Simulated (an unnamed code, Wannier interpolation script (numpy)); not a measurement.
**Co: cost and accuracy of the Hall conductivities**

Aim: repeat the whole chain for Co with tighter settings, and see what each step buys.

Main program and level: unnamed code; PBE, plane waves, spinors with spin–orbit coupling; Wannier interpolation.

**What experiment says.** Anomalous Hall conductivity: 480 S/cm (counted along the magnetisation); hexagonal cobalt, as quoted in X. Wang, D. Vanderbilt, J. R. Yates and I. Souza, arXiv:0708.0858 (2007), Table II.

Report form: the programs' logs are mostly left out.

**1. The structure**

It takes space group P6_3/mmc (No. 194, hexagonal). Conventional cell: a = 2.507 Å, b = 2.507 Å, c = 4.070 Å, α = 90.00°, β = 90.00°, γ = 120.00°. Co has 12 Co at 2.50 to 2.51 Å nearest.

Coordinates:

```cif
data_structure
_symmetry_space_group_name_H-M 'P 1'
_symmetry_Int_Tables_number 1
_cell_length_a 2.5074
_cell_length_b 2.5074
_cell_length_c 4.0699
_cell_angle_alpha 90.000
_cell_angle_beta 90.000
_cell_angle_gamma 120.000
_cell_volume 22.16
loop_
_atom_site_label
_atom_site_type_symbol
_atom_site_fract_x
_atom_site_fract_y
_atom_site_fract_z
_atom_site_occupancy
Co1 Co 0.33333 0.66667 0.25000 1
Co2 Co 0.66667 0.33333 0.75000 1
```

The cell is taken from the Crystallography Open Database. 

**2. Self-consistent run, the unnamed code**

Anomalous and spin Hall currents need spin–orbit coupling here, so the states are spinors from the start. The run fixes the density and the energy scale for the windows of the Wannier step. With the coupling on, the direction of the moments lowers the symmetry and decides which components may be finite. A path through the zone is solved too, as a test for the model.

Starting order: parallel moments, majority spin along (0.00, 0.00, 1.00).

Contents of input.yaml:

```yaml
crystal:
  lattice:
    - [2.5074, 0.0, 0.0]
    - [-1.2537, 2.1714720974, 0.0]
    - [0.0, 0.0, 4.0699]
  atoms:
    - { symbol: Co, position: [0.3333333333, 0.6666666667, 0.25], spin: 2.0, spin_axis: [0.0, 0.0, 1.0] }
    - { symbol: Co, position: [0.6666666667, 0.3333333333, 0.75], spin: 2.0, spin_axis: [0.0, 0.0, 1.0] }
kpoints:
  mp_grid: { grid: [8, 8, 4] }
  band_path:
    path:
      - [0.0, 0.0, 0.0]
      - [0.5, 0.0, 0.0]
      - [0.3333333333, 0.3333333333, 0.0]
      - [0.0, 0.0, 0.0]
      - [0.0, 0.0, 0.5]
      - [0.5, 0.0, 0.5]
    npoints: 15
scf:
  occupations: { method: fermi_dirac, width: 0.05 }
  n_extra_bands: 20
  max_iter: 120
hamiltonian:
  xc: pbe
  pseudopotentials: { kind: nc_fr }
magnetization:
  noncollinear: true
  spin_orbit: true
basis:
  ecutwfc: 910.0
output:
  write_bands: true
  eigenvalues: true
checkpoint:
  write: ck
```

Launch:

```sh
$ dft run input.yaml --threads 2 --pin off --max-ram 5120MiB --backend cpu --events-out ev --progress --plain --runs-dir out
```

Wall time 40 s (2 threads of Arm Neoverse V1, shared host); peak memory 0.49 GiB; 77 s of CPU time.

This step gave:

* Fermi energy: 18.77 eV
* magnetization: 3.241 μB

The run ends ferromagnetic, in the typed pattern.

The cutoff lies under the one recommended for these potentials, to save time; total energies need not be converged at it.

**3. The Wannier set**

Hall sums need up to millions of k-points, far too many to solve directly. Wannier functions carry the Hamiltonian from a coarse mesh to any point. States in the frozen window are kept exactly on the mesh, and the wide outer window gives the s and p orbitals states to project on.

Trial orbitals: Co 4s, Co 4p and Co 3d (36 spinor functions). The windows are counted from the Fermi energy of the run before: outer to 48.0 eV above it, frozen to 2.0 eV.

input.yaml, the sections that differ from step 2:

```yaml
kpoints:
  mp_grid: { grid: [8, 8, 4] }
checkpoint:
  read: ck
  post_process_only: true
output:
  wannier:
    kmesh: [5, 5, 3]
    projections:
      - { species: Co, l: s, shell: 4 }
      - { species: Co, l: p, shell: 4 }
      - { species: Co, l: d, shell: 3 }
    seedname: w
    disentanglement:
      window: [9.63, 66.77]
      frozen_window: [9.63, 20.77]
      conv_tol: 1.0e-07
      mix: 1.0
    minimise: true
    conv_tol: 1.0e-05
    max_iter: 1500
    write_tb: true
    ahc: { kmesh: [20, 20, 12], sigma_tolerance_s_per_cm: 50.0 }
# crystal, scf, hamiltonian, magnetization, basis: as in step 2
```

Wall time 4.8 min (2 threads); peak memory 0.92 GiB.

Numbers from this step:

* gauge-invariant spread: 19.19 Å²
* total spread: 24.70 Å²
* line searches of the spread: 64
* subspace iterations: 234
* mean miss of frozen states between mesh points: 0.008845 eV

**4. Interpolation on dense meshes**

Now the model is summed over the zone. Several meshes show the convergence; the finer ones use the symmetry of the state to skip equivalent points.

A script picks the subspace from the projections, lowers the spread by a short descent, and takes spin and orbital operators from the orthonormalised projections. Pairs of states closer than 0.02 eV are damped in the spin and orbital sums (the key broadening serves the optics alone). Meshes are rounded to multiples of the Wannier mesh, and the results are averaged over the point group, which imposes its zeros and equalities. The tops of the windows are set anew from the energies on the Wannier mesh. The key l_leaves_out drops the listed p shells from the orbital operator. Vectors are given as (σ_yz, σ_zx, σ_xy). The axis is that of the majority spin, which the programs print as a positive magnetization (up less down electrons); the magnetic moment of electrons points against their spin, so papers that count along it give the other sign.

Contents of berry.in:

```
seed = w
model = projections
fermi_energy = 18.76682
temperature = 100
threads = 2
electrons = 18
moments = -0.000 -0.000 1.640  -0.000 0.000 1.640
meshes = 20 20 12  45 45 27  70 70 42
reduce_mesh = true
outer_window = 9.63 66.23
frozen_window = 9.63 20.77
subspace_iterations = 15
spread_steps = 150
start = atomic
l_leaves_out = 3 4  # p shells of the metals
broadening = 0.2
plane = -0.5 -0.0 -0.5  1 0 0  0 0 1
plane_points = 61
node_window = 0.2
node_mesh = 14
tight_binding_limit = true
bands_file = bands.tsv
path = 0 0 0  0.5 -0 0  0.33333333 0.33333333 0  0 0 0  0 0 0.5  0.5 -0 0.5
check_window = 1.5
```

Launch:

```sh
$ python berry.py berry.in
```

It took 2 min on 2 threads; peak memory 0.4 GiB.

Counting electrons on the dense mesh moves the Fermi energy by -22 meV from the typed one; the mesh and smearing of the self-consistent run and the miss of the model all enter. All sums of the script use the moved value.

The model follows the run's bands within 1.5 eV of the Fermi energy to 24 meV r.m.s. and 289 meV at worst, inside the 50 and 400 meV that were set as limits.

On the meshes from coarse to fine the Hall conductivity along the spin axis at 100 K reads -638, -273 and -198 S/cm. The last step changes it by about 37 %, so the sum is not converged.

On the meshes from coarse to fine the spin Hall component z:xy at 100 K reads -157, -10 and -6 (hbar/e) S/cm. The value is small, and the last step changes it by about 3.

T = 100 K, mesh [70, 70, 42]. The anomalous Hall conductivity, xy by shift of the Fermi energy, zero at the neutral filling:

```
shift of the Fermi energy (eV)  anomalous Hall conductivity, xy (S/cm)
                         -1.50                                    47.3
                         -1.35                                     192
                         -1.20                                   -1684
                         -1.05                                   -1426
                         -0.95                                    -755
                         -0.80                                   -1982
                         -0.65                                   -1235
                         -0.50                                    -818
                         -0.35                                    -586
                         -0.20                                    -721
                         -0.05                                    -298
                          0.00                                    -198
                          0.05                                    -581
                          0.20                                    -450
                          0.35                                    -126
                          0.50                                   -11.7
                          0.65                                     499
                          0.80                                     306
                          0.95                                    -130
                          1.05                                     990
                          1.20                                    1087
                          1.35                                     903
                          1.50                                     294
```

T = 100 K, mesh [70, 70, 42]. The spin Hall conductivity, z:xy by shift of the Fermi energy, zero at the neutral filling:

```
shift of the Fermi energy (eV)  spin Hall conductivity, z:xy ((hbar/e) S/cm)
                         -1.50                                         -34.1
                         -1.40                                          67.4
                         -1.35                                           114
                         -1.25                                           164
                         -1.20                                          55.2
                         -1.10                                          -341
                         -1.00                                          -343
                         -0.95                                          -124
                         -0.85                                           263
                         -0.75                                          1098
                         -0.70                                           486
                         -0.60                                         -39.8
                         -0.55                                          -108
                         -0.45                                         -88.7
                         -0.35                                           -72
                         -0.30                                         -43.1
                         -0.20                                          -171
                         -0.10                                         -79.8
                         -0.05                                         -54.8
                          0.00                                          -6.5
                          0.05                                         -68.4
                          0.10                                         -67.1
                          0.20                                         -29.4
                          0.30                                         -16.7
                          0.35                                            22
                          0.45                                          88.6
                          0.55                                          97.8
                          0.60                                           161
                          0.70                                           180
                          0.75                                           241
                          0.85                                           234
                          0.95                                           144
                          1.00                                           211
                          1.10                                           584
                          1.20                                           768
                          1.25                                           921
                          1.35                                           418
                          1.40                                           285
                          1.50                                           188
```

**5. SCF on spinors, the unnamed code**

The chain is run anew with the cutoff, the self-consistent mesh, the Wannier mesh and the top of the frozen window raised together, so their effects aren't told apart.

Starting order: parallel moments, majority spin along (0.00, 0.00, 1.00).

input.yaml, the sections that differ from step 3:

```yaml
kpoints:
  mp_grid: { grid: [10, 10, 5] }
  band_path:
    path:
      - [0.0, 0.0, 0.0]
      - [0.5, 0.0, 0.0]
      - [0.3333333333, 0.3333333333, 0.0]
      - [0.0, 0.0, 0.0]
      - [0.0, 0.0, 0.5]
      - [0.5, 0.0, 0.5]
    npoints: 15
basis:
  ecutwfc: 1040.0
output:
  write_bands: true
  eigenvalues: true
checkpoint:
  write: ck
# crystal, scf, hamiltonian, magnetization: as in step 3
```

Launch:

```sh
$ dft run input.yaml --threads 2 --pin off --max-ram 5120MiB --backend cpu --events-out ev --progress --plain --runs-dir out
```

The job ended after 56 s (2 threads; peak memory 0.54 GiB).

Numbers from this step:

- Fermi energy: 18.73 eV
- magnetization: 3.378 μB

The run ends ferromagnetic, in the typed pattern.

Against the run before, the free energy moves by -837 meV an atom.

**6. Wannier functions**

The Wannier step is made anew for this run.

Trial orbitals: Co 4s, Co 4p and Co 3d (36 spinor functions). The windows are counted from the Fermi energy of the run before: outer to 48.0 eV above it, frozen to 3.0 eV.

input.yaml, the sections that differ from step 5:

```yaml
kpoints:
  mp_grid: { grid: [10, 10, 5] }
checkpoint:
  read: ck
  post_process_only: true
output:
  wannier:
    kmesh: [6, 6, 4]
    projections:
      - { species: Co, l: s, shell: 4 }
      - { species: Co, l: p, shell: 4 }
      - { species: Co, l: d, shell: 3 }
    seedname: w
    disentanglement:
      window: [9.63, 66.73]
      frozen_window: [9.63, 21.73]
      conv_tol: 1.0e-07
      mix: 1.0
    minimise: true
    conv_tol: 1.0e-05
    max_iter: 1500
    write_tb: true
    ahc: { kmesh: [18, 18, 12], sigma_tolerance_s_per_cm: 50.0 }
# crystal, scf, hamiltonian, magnetization, basis: as in step 5
```

It took 10 min on 2 threads; peak memory 1.8 GiB.

Numbers from this step:

| Quantity | Value |
| --- | --- |
| gauge-invariant spread | 19.86 Å² |
| total spread | 25.53 Å² |
| line searches of the spread | 83 |
| subspace iterations | 229 |
| mean miss of frozen states between mesh points | 0.005647 eV |

The run warns that some states missed the solver's threshold; the test on the path below shows whether that reached the model.

**7. Sums over the zone**

The script again builds its own model from the overlaps and sums it.

Contents of berry.in:

```
seed = w
model = projections
fermi_energy = 18.72751
temperature = 100
threads = 2
electrons = 18
moments = -0.000 -0.000 1.706  -0.000 0.000 1.706
meshes = 18 18 12  42 42 28  66 66 44
reduce_mesh = true
outer_window = 9.63 65.94
frozen_window = 9.63 21.73
subspace_iterations = 15
spread_steps = 150
start = atomic
l_leaves_out = 3 4  # p shells of the metals
broadening = 0.2
plane = -0.5 -0.5 -0.0  1 0 0  0 1 0
plane_points = 61
node_window = 0.2
node_mesh = 14
tight_binding_limit = true
bands_file = bands.tsv
path = 0 0 0  0.5 -0 0  0.33333333 0.33333333 0  0 0 0  0 0 0.5  0.5 -0 0.5
check_window = 1.5
```

Launch:

```sh
$ python berry.py berry.in
```

Elapsed: 1.7 min, on 2 threads; peak memory 0.77 GiB; 2.5 min of CPU time.

The model follows the run's bands within 1.5 eV of the Fermi energy to 5.5 meV r.m.s. and 50 meV at worst, inside the 50 and 400 meV that were set as limits.

On the meshes from coarse to fine the Hall conductivity along the spin axis at 100 K reads -277, -467 and -812 S/cm. The last step changes it by about 42 %, so the sum is not converged.

On the meshes from coarse to fine the spin Hall component z:xy at 100 K reads -170, -103 and -102 (hbar/e) S/cm. The last step changes it by about 1 %.

**8. Self-consistent run, the unnamed code**

Starting order: parallel moments, majority spin along (0.00, 0.00, 1.00).

input.yaml, the sections that differ from step 6:

```yaml
kpoints:
  mp_grid: { grid: [12, 12, 7] }
  band_path:
    path:
      - [0.0, 0.0, 0.0]
      - [0.5, 0.0, 0.0]
      - [0.3333333333, 0.3333333333, 0.0]
      - [0.0, 0.0, 0.0]
      - [0.0, 0.0, 0.5]
      - [0.5, 0.0, 0.5]
    npoints: 15
basis:
  ecutwfc: 1310.0
output:
  write_bands: true
  eigenvalues: true
checkpoint:
  write: ck
# crystal, scf, hamiltonian, magnetization: as in step 6
```

Launch:

```sh
$ dft run input.yaml --threads 2 --pin off --max-ram 5120MiB --backend cpu --events-out ev --progress --plain --runs-dir out
```

Run time: 1.8 min. Hardware: 2 threads; peak memory 0.81 GiB; 3.6 min of CPU time.

Numbers from this step:

```yaml
fermi_energy: 18.74 eV
magnetization: 3.316 μB
```

The run ends ferromagnetic, in the typed pattern.

Against the run before, the free energy moves by -119 meV an atom.

**9. Overlaps and projections**

Trial orbitals: Co 4s, Co 4p and Co 3d (36 spinor functions). The windows are counted from the Fermi energy of the run before: outer to 48.0 eV above it, frozen to 4.0 eV.

input.yaml, the sections that differ from step 8:

```yaml
kpoints:
  mp_grid: { grid: [12, 12, 7] }
checkpoint:
  read: ck
  post_process_only: true
output:
  wannier:
    kmesh: [8, 8, 4]
    projections:
      - { species: Co, l: s, shell: 4 }
      - { species: Co, l: p, shell: 4 }
      - { species: Co, l: d, shell: 3 }
    seedname: w
    disentanglement:
      window: [9.63, 66.74]
      frozen_window: [9.63, 22.74]
      conv_tol: 1.0e-07
      mix: 1.0
    minimise: true
    conv_tol: 1.0e-05
    max_iter: 1500
    write_tb: true
    ahc: { kmesh: [24, 24, 12], sigma_tolerance_s_per_cm: 50.0 }
# crystal, scf, hamiltonian, magnetization, basis: as in step 8
```

Run time: 7 min. Hardware: 2 threads; peak memory 3.4 GiB; 14 min of CPU time.

Read from the output:

- gauge-invariant spread: 19.96 Å²
- total spread: 24.12 Å²
- line searches of the spread: 64
- subspace iterations: 100
- mean miss of frozen states between mesh points: 0.003176 eV

**10. Sums over the zone**

Contents of berry.in:

```
seed = w
model = projections
fermi_energy = 18.74151
temperature = 100
threads = 2
electrons = 18
moments = -0.000 -0.000 1.677  -0.000 0.000 1.677
meshes = 24 24 12  48 48 24  72 72 36
reduce_mesh = true
outer_window = 9.63 65.91
frozen_window = 9.63 22.74
subspace_iterations = 15
spread_steps = 150
start = atomic
l_leaves_out = 3 4  # p shells of the metals
broadening = 0.1
plane = -0.0 -0.5 -0.5  0 1 0  0 0 1
plane_points = 61
node_window = 0.2
node_mesh = 14
tight_binding_limit = true
bands_file = bands.tsv
path = 0 0 0  0.5 -0 0  0.33333333 0.33333333 0  0 0 0  0 0 0.5  0.5 -0 0.5
check_window = 1.5
```

Launch:

```sh
$ python berry.py berry.in
```

The job ended after 4.3 min (2 threads; peak memory 1.3 GiB; 5.6 min of CPU time).

The model follows the run's bands within 1.5 eV of the Fermi energy to 2.9 meV r.m.s. and 31 meV at worst, inside the 50 and 400 meV that were set as limits.

On the meshes from coarse to fine the Hall conductivity along the spin axis at 100 K reads -499, -1578 and -465 S/cm. The last step changes it by about 239 %, so the sum is not converged.

On the meshes from coarse to fine the spin Hall component z:xy at 100 K reads -102, -191 and -119 (hbar/e) S/cm. The last step changes it by about 60 %, so the sum is not converged.

(Part 1 of 2 ends here.)

[Logs and program files are shortened in this print: banners, set-up blocks, solver, clock and traceback lines can be left out without a mark of their own.]

[Logs are printed without paths, hosts, clocks, repeated set-up lines and the standing remarks that a program may print on its own settings, such as how far it seeks lower states.]

[Hosts, paths, dates, database ids (printed as entryN), source tags and the programs' standing remarks are cut or masked in the printed files.]

[Where a cell is said to come from a database of computed structures, the database is the Materials Project.]

[Lattice constants of own cells that a recipe calls measured were typed without a cited source.]
